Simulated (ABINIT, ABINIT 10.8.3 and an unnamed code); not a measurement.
# CuI (Marshite): one GW calculation in two programs

Aim: repeat a many-body step on CuI (Marshite) in a second program.

Method: PBE and many-body steps on it, plane waves, in ABINIT 10.8.3 and the unnamed code.

The database entry behind the starting cell differs from later determinations by our own check (about 0.15 % long (mineral sample)), so it need not match the best structure at ambient conditions.

In doubt: a PseudoDojo file used here is known to give poor structures and forces, which bears on pressures, cells, forces and phonons.

### 1. The structure

Symmetry: F-43m, No. 216, cubic system. The conventional cell has a = 6.063 Å, b = 6.063 Å, c = 6.063 Å, α = 90.00°, β = 90.00°, γ = 90.00°. Nearest to Cu lie 4 I at 2.63 Å. Nearest to I lie 4 Cu at 2.63 Å. Farther neighbours and most contacts between anions are not listed.

The cell and positions come from the Crystallography Open Database and are kept as given unless a step says otherwise. Spin-orbit coupling is left out unless a step names it.

### 2. Empty states on the mesh, 4×4×4 mesh, 1033 bands

This step: ABINIT 10.8.3; DFT, PBE, plane waves, norm-conserving pseudopotentials.

The sums over transitions need many empty states on a uniform mesh; this step solves for them.

Contents of run.abi:

```
acell 3*1.0 Angstrom
rprim 
  0.000000000000 3.031500000000 3.031500000000
  3.031500000000 -0.000000000000 3.031500000000
  3.031500000000 3.031500000000 0.000000000000
ntypat 2
znucl 29 53
natom 2
typat 1 2
xred 
  0.250000000000 0.250000000000 0.250000000000
  0.000000000000 0.000000000000 0.000000000000
pp_dirpath "pseudos"
pseudos "Cu.upf, I.upf"
ecut 42
ngkpt 4 4 4
nshiftk 1
shiftk 0 0 0
kptopt 1
chksymbreak 0
irdden 1
istwfk *1
nband 1033
prtvol 0
optdriver 6
gwr_task "HDIAGO"
paral_kgb 0
occopt 1
indata_prefix "in"
outdata_prefix "out"
tmpdata_prefix "tmp"
```

The run is started by

```bash
> OMP_NUM_THREADS=1 mpirun -n 8 abinit run.abi > log
```

Numbers of over 12 decimals in the logs are rounded to 6 here.

Log:

```text
.Version 10.8.3 of ABINIT. v10.8.2 released Aug 2026.

 Symmetries : space group F-4 3 m (#216); Bravais cF (face-center cubic)
[... echo of the input left out ...]
== DATASET  1 ==================================================================
-   mpi_nproc: 8, omp_nthreads: 1 (-1 if OMP is not activated)

--- !DatasetInfo
iteration_state: {dtset: 1, }
dimensions: {natom: 2, nkpt: 8, mband: 1033, nsppol: 1, nspinor: 1, nspden: 1, mpw: 4916, }
cutoff_energies: {ecut:  42.0, pawecutdg:  -1.0, }
[...]
Direct band gap semiconductor
 Fundamental gap:     1.093 (eV)
   VBM:     3.896 (eV) at k: [ 0.0000E+00,  0.0000E+00,  0.0000E+00]
   CBM:     4.989 (eV) at k: [ 0.0000E+00,  0.0000E+00,  0.0000E+00]
 Direct gap:         1.093 (eV) at k: [ 0.0000E+00,  0.0000E+00,  0.0000E+00]

== END DATASET(S) ==============================================================
================================================================================

 -outvars: echo values of variables after computation  --------
           etotal      0.0000000000E+00
            nband        1033
             nkpt           8
          spgroup         216
 [... the other variables as echoed above ...]

 Calculation completed.
```

Numbers from this step:

```yaml
gap: 1.093 eV
k_of_the_valence_top: 0, 0, 0
k_of_the_conduction_bottom: 0, 0, 0
least_direct_gap: 1.093 eV
k_points_computed: 8
lowest_point_of_the_top_converged_band_above_the_valence_top: 387.5993 eV
```

On this mesh the gap is 1.093 eV.

The density comes from a self-consistent run that is not shown.

### 3. Screening, 4×4×4 mesh, 425 bands, screening to 283 eV

The RPA dielectric matrix is built and inverted for each q.

This step: RPA screening on PBE, plane waves, norm-conserving pseudopotentials.

Edit run.abi of step 2 so:

```diff
@@ -20,10 +20,11 @@
 chksymbreak 0
-irdden 1
 istwfk *1
-nband 1033
-prtvol 0
-optdriver 6
-gwr_task "HDIAGO"
-paral_kgb 0
 occopt 1
+irdwfk 1
+optdriver 3
+nband 425
+ecuteps 10.4
+inclvkb 2
+awtr 1
+symchi 1
 indata_prefix "in"
```

Log:

```text
.Version 10.8.3 of ABINIT. v10.8.2 released Aug 2026.

 Symmetries : space group F-4 3 m (#216); Bravais cF (face-center cubic)
[... echo of the input left out ...]
== DATASET  1 ==================================================================
-   mpi_nproc: 8, omp_nthreads: 1 (-1 if OMP is not activated)

--- !DatasetInfo
iteration_state: {dtset: 1, }
dimensions: {natom: 2, nkpt: 8, mband: 425, nsppol: 1, nspinor: 1, nspden: 1, mpw: 4916, }
cutoff_energies: {ecut:  42.0, pawecutdg:  -1.0, }
electrons: {nelect:   2.60000000E+01, charge:   0.00000000E+00, occopt:   1.00000000E+00, tsmear:   1.00000000E-02, }

 SCREENING: Calculation of the susceptibility and dielectric matrices

 Based on a program developped by R.W. Godby, V. Olevano, G. Onida, and L. Reining.
 Incorporated in ABINIT by V. Olevano, G.-M. Rignanese, and M. Torrent.
.Using double precision arithmetic ; gwpc =  8

[... cell and pseudopotentials left out ...]
--------------------------------------------------------------------------------

 ==== K-mesh for the wavefunctions ====
 Number of points in the irreducible wedge :     8
[... list of points left out ...]
 Together with 24 symmetry operations and time-reversal symmetry
 yields    64 points in the full Brillouin Zone.

 ==== Q-mesh for the screening function ====
 Number of points in the irreducible wedge :     8
[... list of points left out ...]
 Together with 24 symmetry operations and time-reversal symmetry
 yields    64 points in the full Brillouin Zone.

 setmesh: FFT mesh size selected  =    36x   36x   36
          total number of points  =        46656

 vcoul_init : cutoff-mode = AUXILIARY_FUNCTION
 q-points for optical limit:   1
     1)      0.000010    0.000020    0.000030

- screening: taking advantage of time-reversal symmetry
- Maximum band index for partially occupied states nbvw = 13
- Remaining bands to be divided among processors   nbcw = 412
- Number of bands treated by each node ~51

 Number of electrons calculated from density =   26.0000; Expected =   26.0000
 average of density, n =  0.069147
 r_s =    1.5114
 omega_plasma =   25.3655 [eV]

 calculating chi0 at frequencies [eV] :
  1    0.000000E+00    0.000000E+00
  2    0.000000E+00    2.536545E+01

--------------------------------------------------------------------------------
  q-point number  1        q = ( 0.000000, 0.000000, 0.000000) [r.l.u.]
--------------------------------------------------------------------------------
[... chi0 elements left out ...]
 For q-point:  0.000010 0.000020 0.000030
  dielectric constant =  10.2149
  dielectric constant without local fields =  10.9047

  Average fulfillment of the sum rule on Im[epsilon] for q-point    1 :     83.51  [%]
[... wings left out ...]
  q-point number  2        q = ( 0.250000, 0.000000, 0.000000) [r.l.u.]
--------------------------------------------------------------------------------
[... chi0 elements left out ...]
  Average fulfillment of the sum rule on Im[epsilon] for q-point    2 :     90.29  [%]

 [... 6 further q-points ...]
```

This step gave:

```
ε∞ with local fields, on this mesh, along the program's q direction : 10.21
the same without local fields                                       : 10.90
plasma frequency                                                    : 25.37 eV
plane waves in the screening matrix                                 : 609
```

Local fields lower ε∞ by 6 %.

### 4. ABINIT, norm-conserving, Godby-Needs plasmon pole

The self-energy is evaluated for the states that the input lists, and the levels follow from it, in one-shot runs by the linearised quasiparticle equation.

This step: G0W0 on PBE, plane waves, norm-conserving pseudopotentials.

Edit run.abi of step 3 so:

```diff
@@ -23,8 +23,15 @@
 irdwfk 1
-optdriver 3
+optdriver 4
 nband 425
+gwcalctyp 0
+ecutsigx 42
+symsigma 1
+nkptgw 1
+kptgw 
+  0.0000000000 0.0000000000 0.0000000000
+bdgw 
+  11 17
 ecuteps 10.4
-inclvkb 2
-awtr 1
-symchi 1
+irdscr 1
+ppmodel 1
 indata_prefix "in"
```

Log:

```text
.Version 10.8.3 of ABINIT. v10.8.2 released Aug 2026.

 Symmetries : space group F-4 3 m (#216); Bravais cF (face-center cubic)
[... echo of the input left out ...]
== DATASET  1 ==================================================================
-   mpi_nproc: 8, omp_nthreads: 1 (-1 if OMP is not activated)

--- !DatasetInfo
iteration_state: {dtset: 1, }
dimensions: {natom: 2, nkpt: 8, mband: 425, nsppol: 1, nspinor: 1, nspden: 1, mpw: 4916, }
cutoff_energies: {ecut:  42.0, pawecutdg:  -1.0, }
electrons: {nelect:   2.60000000E+01, charge:   0.00000000E+00, occopt:   1.00000000E+00, tsmear:   1.00000000E-02, }

 SIGMA: Calculation of the GW corrections

 Based on a program developped by R.W. Godby, V. Olevano, G. Onida, and L. Reining.
 Incorporated in ABINIT by V. Olevano, G.-M. Rignanese, and M. Torrent.
.Using double precision arithmetic ; gwpc =  8

[... cell and pseudopotentials left out ...]
--------------------------------------------------------------------------------

 ==== K-mesh for the wavefunctions ====
 Number of points in the irreducible wedge :     8
[... list of points left out ...]
 Together with 24 symmetry operations and time-reversal symmetry
 yields    64 points in the full Brillouin Zone.

 ==== Q-mesh for screening function ====
 Number of points in the irreducible wedge :     8
[... list of points left out ...]
 Together with 24 symmetry operations and time-reversal symmetry
 yields    64 points in the full Brillouin Zone.

 vcoul_init : cutoff-mode = AUXILIARY_FUNCTION
 q-points for optical limit:   1
     1)      0.000010    0.000020    0.000030
 setmesh: FFT mesh size selected  =    48x   48x   48
          total number of points  =       110592

 Number of electrons calculated from density =   26.0000; Expected =   26.0000
 average of density, n =  0.069147
 r_s =    1.5114
 omega_plasma =   25.3655 [eV]

 === KS Band Gaps ===
  >>>> For spin  1
   Minimum direct gap =   1.0930 [eV], located at k-point      :   0.0000  0.0000  0.0000
   Fundamental gap    =   1.0930 [eV], Top of valence bands at :   0.0000  0.0000  0.0000
                                       Bottom of conduction at :   0.0000  0.0000  0.0000
 SIGMA fundamental parameters:
 PLASMON POLE MODEL  1
 number of plane-waves for SigmaX                 4909
 number of plane-waves for SigmaC and W            609
 number of plane-waves for wavefunctions          4909
 number of bands                                   425
 number of independent spin polarizations            1
 number of spinorial components                      1
 number of k-points in IBZ                           8
 number of q-points in IBZ                           8
 number of symmetry operations                      24
 number of k-points in BZ                           64
 number of q-points in BZ                           64
 number of frequencies for dSigma/dE                 9
 frequency step for dSigma/dE [eV]                0.25
 number of omega for Sigma on real axis              0
 max omega for Sigma on real axis  [eV]           0.00
 zcut for avoiding poles [eV]                     0.10

 EPSILON^-1 parameters (SCR file):
 dimension of the eps^-1 matrix on file            609
 dimension of the eps^-1 matrix used               609
 number of plane-waves for wavefunctions          4909
 number of bands                                   425
 number of q-points in IBZ                           8
 number of frequencies                               2
 number of real frequencies                          1
 number of imag frequencies                          1

 matrix elements of self-energy operator (all in [eV])

 Perturbative Calculation

--- !SelfEnergy_ee
iteration_state: {dtset: 1, }
kpoint     : [   0.000,    0.000,    0.000, ]
spin       : 1
KS_gap     :    1.093
QP_gap     :    1.569
Delta_QP_KS:    0.476
data: !SigmaeeData |
     Band     E0 <VxcDFT>   SigX SigC(E0)      Z dSigC/dE  Sig(E)    E-E0       E
       11   3.896 -24.676 -30.022   4.811   0.744  -0.344 -25.075  -0.398   3.498
       12   3.896 -24.676 -30.022   4.811   0.744  -0.344 -25.075  -0.398   3.498
       13   3.896 -24.676 -30.022   4.811   0.744  -0.344 -25.075  -0.398   3.498
       14   4.989  -9.943  -5.712  -4.136   0.810  -0.235  -9.865   0.078   5.067
       15   8.755  -9.970  -5.573  -4.272   0.804  -0.244  -9.870   0.100   8.855
       16   8.755  -9.970  -5.573  -4.272   0.804  -0.244  -9.870   0.100   8.855
       17   8.755  -9.970  -5.573  -4.272   0.804  -0.244  -9.870   0.100   8.855

== END DATASET(S) ==============================================================
================================================================================

 -outvars: echo values of variables after computation  --------
           etotal      0.0000000000E+00
            nband         425
             nkpt           8
          spgroup         216
 [... the other variables as echoed above ...]

 Calculation completed.
```

This step gave:

| Quantity | Value |
| --- | --- |
| G0W0 gap on the points computed | 1.569 eV |
| starting gap on the mesh | 1.093 eV |
| k of the valence top | 0, 0, 0 |
| k of the conduction bottom | 0, 0, 0 |
| Z at the valence top | 0.744 |
| Z at the conduction bottom | 0.81 |
| least direct G0W0 gap on the computed points | 1.569 eV |

The gap on the mesh goes from 1.09 eV to 1.57 eV, a correction of +0.48 eV.

### 5. The unnamed code, norm-conserving, Godby-Needs plasmon pole

This step: unnamed code; G0W0 on PBE, plane waves, norm-conserving pseudopotentials.

G0W0 replaces the xc potential by the self-energy, built once from these orbitals. Only a window of levels is corrected, while the sums run over the empty bands that the input names.

Contents of input.yaml:

```yaml
crystal:
  lattice:
    - [0.0, 3.0315, 3.0315]
    - [3.0315, 0.0, 3.0315]
    - [3.0315, 3.0315, 0.0]
  atoms:
    - { symbol: Cu, position: [0.25, 0.25, 0.25] }
    - { symbol: I, position: [0.0, 0.0, 0.0] }
kpoints:
  mp_grid: { grid: [4, 4, 4] }
hamiltonian:
  xc: pbe
  pseudopotentials: { kind: nc, accuracy: standard }
scf:
  occupations: { method: fixed }
gw:
  n_empty_bands: 412
  ecut_chi: 283.0
  qp_bands: [v2, c2]
  qp_kpoints: [[0.0, 0.0, 0.0]]
  screening: { model: godby_needs }
  pair_densities: pseudo
  plasmon_pole_fit_frequency: 25.3655
basis:
  ecutwfc: 1142.88
```

The run is started by

```bash
> dft run input.yaml --threads 8 --pin off --max-ram 14745MiB --backend cpu --events-out ev --progress --plain --runs-dir out
```

Log:

```text
Warning: basis.ecutwfc = 1142.88 eV is below the records' recommended 1251.723767 eV, and the density's cutoff is lower with it unless basis.ecutrho_ratio is high enough to keep the records' density cutoff: compare with a run at a higher cutoff
Engine: dft, aarch64-unknown-linux-gnu
Pseudopotentials: kind: nc
Pseudopotential: Cu, nc, valence charge 19, recommended cutoff 1251.723767 eV (normal), Cu.nc.paw (PseudoDojo's, or run here from an input of PseudoDojo's; its table is named by hamiltonian.pseudopotentials.accuracy)
Pseudopotential: I, nc, valence charge 7, recommended cutoff 952.398519 eV (normal), I.nc.paw (PseudoDojo's, or run here from an input of PseudoDojo's; its table is named by hamiltonian.pseudopotentials.accuracy)
Functional definition: PBE
  parameter kappa = 0.804
  parameter beta = 0.066725
  exchange = pbe_x(kappa = kappa, mu = beta*pi^2/3)
  correlation = pbe_c(beta = beta)
Crystal: 2 atoms, lattice volume = 55.719 Å³
Basis set: ecut = 1142.88 eV, 4909 PW (Γ)
Bands: 17, of which v1, the nominal top of the filled ones, is band 13 counted from 1 (12 counted from 0)
Symmetry: 24 space group operations
Space group: F-43m (ITA 216), of the structure as read, at distance tolerance 3.8e-5 Å
k-points: 8 of 64 (time reversal used)
Non-local potential: Cu, projectors of the file, l = 0: 2, l = 1: 2, l = 2: 2
Non-local potential: I, projectors of the file, l = 0: 2, l = 1: 2, l = 2: 2, l = 3: 2
Initial density: superposition of atomic densities (chi_scale 0.1, normalization cell, long waves kept (reshape's long-wave potential 0.00 eV rms))
Initial wavefunctions: pseudopotential atomic-orbital guess
Functional: x = pbe(κ = 0.804, μ = 0.219515), c = pbe(β = 0.066725)
SCF iter   1: F=—  HF=-5512.098975 eV  |F-HF|=—  |Δ(HF+E_count)|=         —  Δρ=4.00e-2  dr2=8.11e-1  ethr=3.10e-3  ⟨swp⟩=5.9  Hψ=636  notcnv=0  defer=11
preconditioner: auto → none  [insulator: Δε(μ)=1.397 eV  Ē_g=9.319 eV  n_scr=14 (ndim 8)  ℏωp=21.1 eV  f_vac=0.061  ε∞_Penn≈6.1]
SCF iter   2: F=—  HF=-5512.042181 eV  |F-HF|=—  |Δ(HF+E_count)|=   5.68e-2  Δρ=4.33e-2  dr2=7.47e-1  ethr=3.10e-3  ⟨swp⟩=4.0  Hψ=346  notcnv=0  defer=11
SCF iter   3: F=—  HF=-5511.895140 eV  |F-HF|=—  |Δ(HF+E_count)|=   1.47e-1  Δρ=8.31e-3  dr2=2.76e-2  ethr=2.87e-3  ⟨swp⟩=2.1  Hψ=260  notcnv=0  defer=11
SCF iter   4: F=—  HF=-5511.891230 eV  |F-HF|=—  |Δ(HF+E_count)|=   3.91e-3  Δρ=1.84e-3  dr2=8.61e-4  ethr=1.06e-4  ⟨swp⟩=2.9  Hψ=280  notcnv=0  defer=12
SCF iter   5: F=—  HF=-5511.891423 eV  |F-HF|=—  |Δ(HF+E_count)|=   1.93e-4  Δρ=3.36e-4  dr2=2.26e-5  ethr=3.31e-6  ⟨swp⟩=2.0  Hψ=220  notcnv=0  defer=12
SCF iter   6: F=—  HF=-5511.891449 eV  |F-HF|=—  |Δ(HF+E_count)|=   2.59e-5  Δρ=5.50e-5  dr2=7.54e-7  ethr=8.68e-8  ⟨swp⟩=2.2  Hψ=214  notcnv=0  defer=11
SCF iter   7: F=-5511.891450 eV  HF=-5511.891450 eV  |F-HF|=9.05e-9  |Δ(HF+E_count)|=   4.13e-7  Δρ=9.74e-6  dr2=1.66e-8  ethr=3.85e-10  ⟨swp⟩=6.5  Hψ=624  notcnv=0
SCF 1 converged in 7 iterations: F = -5511.891450 eV  dr2 = 1.66e-8
NSCF: frozen V_eff on 8 k-points
G₀W₀ screening: q 1/8
[... further progress lines ...]
NSCF: frozen V_eff on 1 k-points
SCF converged after 7 iterations
Free energy (F): -5511.891450 eV
Harris-Foulkes:  -5511.891450 eV  (|F-HF|=9.05e-9)
Internal energy: -5511.891450 eV  (E = F + TS)
E sigma→0 (E₀):  -5511.891450 eV
Fermi energy:    6.852958 eV
--- Per-component energies (eV) ---
  E_band       = -525.869257
  E_kinetic    = 2467.391844
  E_local      = -6387.429456  (includes V_loc(G=0)·N_el)
  E_nonlocal   = -863.266181
  E_hartree    = 2501.263659
  E_xc         = -744.281535
  E_vxc        = -745.087931  (∫ρ·V_xc dr)
  E_ewald      = -2485.569782
  E_smearing   = -0.000000  (= −TS)
  E_closure    = -0.000000  (closes the sum)
  Σ components = -5511.891450   (vs F -5511.891450, Δ=0.00e0)
--- Band table (eV; the first three rows and the last of 8) ---
  k-point 0: bands = [... 9 lower, 5.0036, 6.8530, 6.8530, 6.8530, 7.9421, 11.7075, 11.7075, 11.7075]
  k-point 1: bands = [... 9 lower, 4.9949, 5.5829, 6.4817, 6.4817, 9.0784, 12.2643, 12.2643, 12.3057]
  k-point 2: bands = [... 9 lower, 5.0330, 5.0795, 6.1429, 6.1429, 8.9664, 12.2537, 12.2537, 14.2220]
  k-point 7: bands = [... 9 lower, 4.9545, 5.0870, 5.2593, 5.5980, 11.3124, 11.4927, 12.8403, 13.2295]
--- G₀W₀: ω_p = 25.3655 eV, 64 q-points, 412 empty bands' worth ---
  eigenvalues of the whole cell's RPA ε∞ on this k-mesh (on a slab, of 1 + 4πα/V) = 9.6194, 9.6194, 9.6194; static W/v taken at q = 0 is 0.103957
  GN-PPA: 11766796/23182905 pairs with Re ω̃² < 0 across q-mesh
  bands read: the sum over 425 bands ends inside a degenerate multiplet in 2 slots, whose members it reads at an even weight; the widest, k=0: bands 424 to 426 (counted from 1) at 2/3 each
    ik  band        ε_KS         Σx   Σc(E_QP)       V_xc       Z   E_QP_lin       E_QP  E_QP is
     0    12      6.8530   -30.0747     4.9612   -24.6024  0.7483     6.3396     6.3419  root
     0    13      6.8530   -30.0747     4.9612   -24.6024  0.7483     6.3396     6.3419  root
     0    14      7.9421    -5.7322    -4.2157    -9.9704  0.8073     7.9646     7.9646  root
     0    15     11.7075    -5.5936    -4.3335    -9.9862  0.8000    11.7666    11.7666  root
```

The job ended after 52 s (8 threads; peak memory 5.2 GiB; 6.6 min of CPU time).

This step gave:

| Item | Value |
| --- | --- |
| G0W0 gap on the points computed | 1.623 eV |
| starting gap on the mesh | 1.089 eV |
| Z at the valence top | 0.7483 |
| Z at the conduction bottom | 0.8073 |
| k of the valence top | 0, 0, 0 |
| k of the conduction bottom | 0, 0, 0 |
| gap by the linearised equation | 1.625 eV |

Against G0W0 in ABINIT (4×4×4 mesh, 425 bands, screening to 283 eV, Godby-Needs plasmon pole), the gap moves by +0.054 eV.

(Continued in part 2 of 2.)

[Paths, hosts, dates, memory and timing lines, banners, echoed tables and standing remarks are left out of the program output.]

[Logs are printed without paths, hosts, clocks, repeated set-up lines and the standing remarks that a program may print on its own settings, such as how far it seeks lower states.]

[Runs of the session that timed out or met a known fault of the program may be left out.]

[Hosts, paths, dates, database ids (printed as entryN), source tags and the programs' standing remarks are cut or masked in the printed files.]

[G0W0 gaps are taken among the corrected bands and points alone; a level outside them can change the order at an edge.]

[Where the unnamed code stands beside ABINIT at settings called matched, ABINIT's density can come from a denser mesh and the files from another edition; pairs whose starting gaps differed by over 0.03 eV were left out, so agreement reads better than it is.]
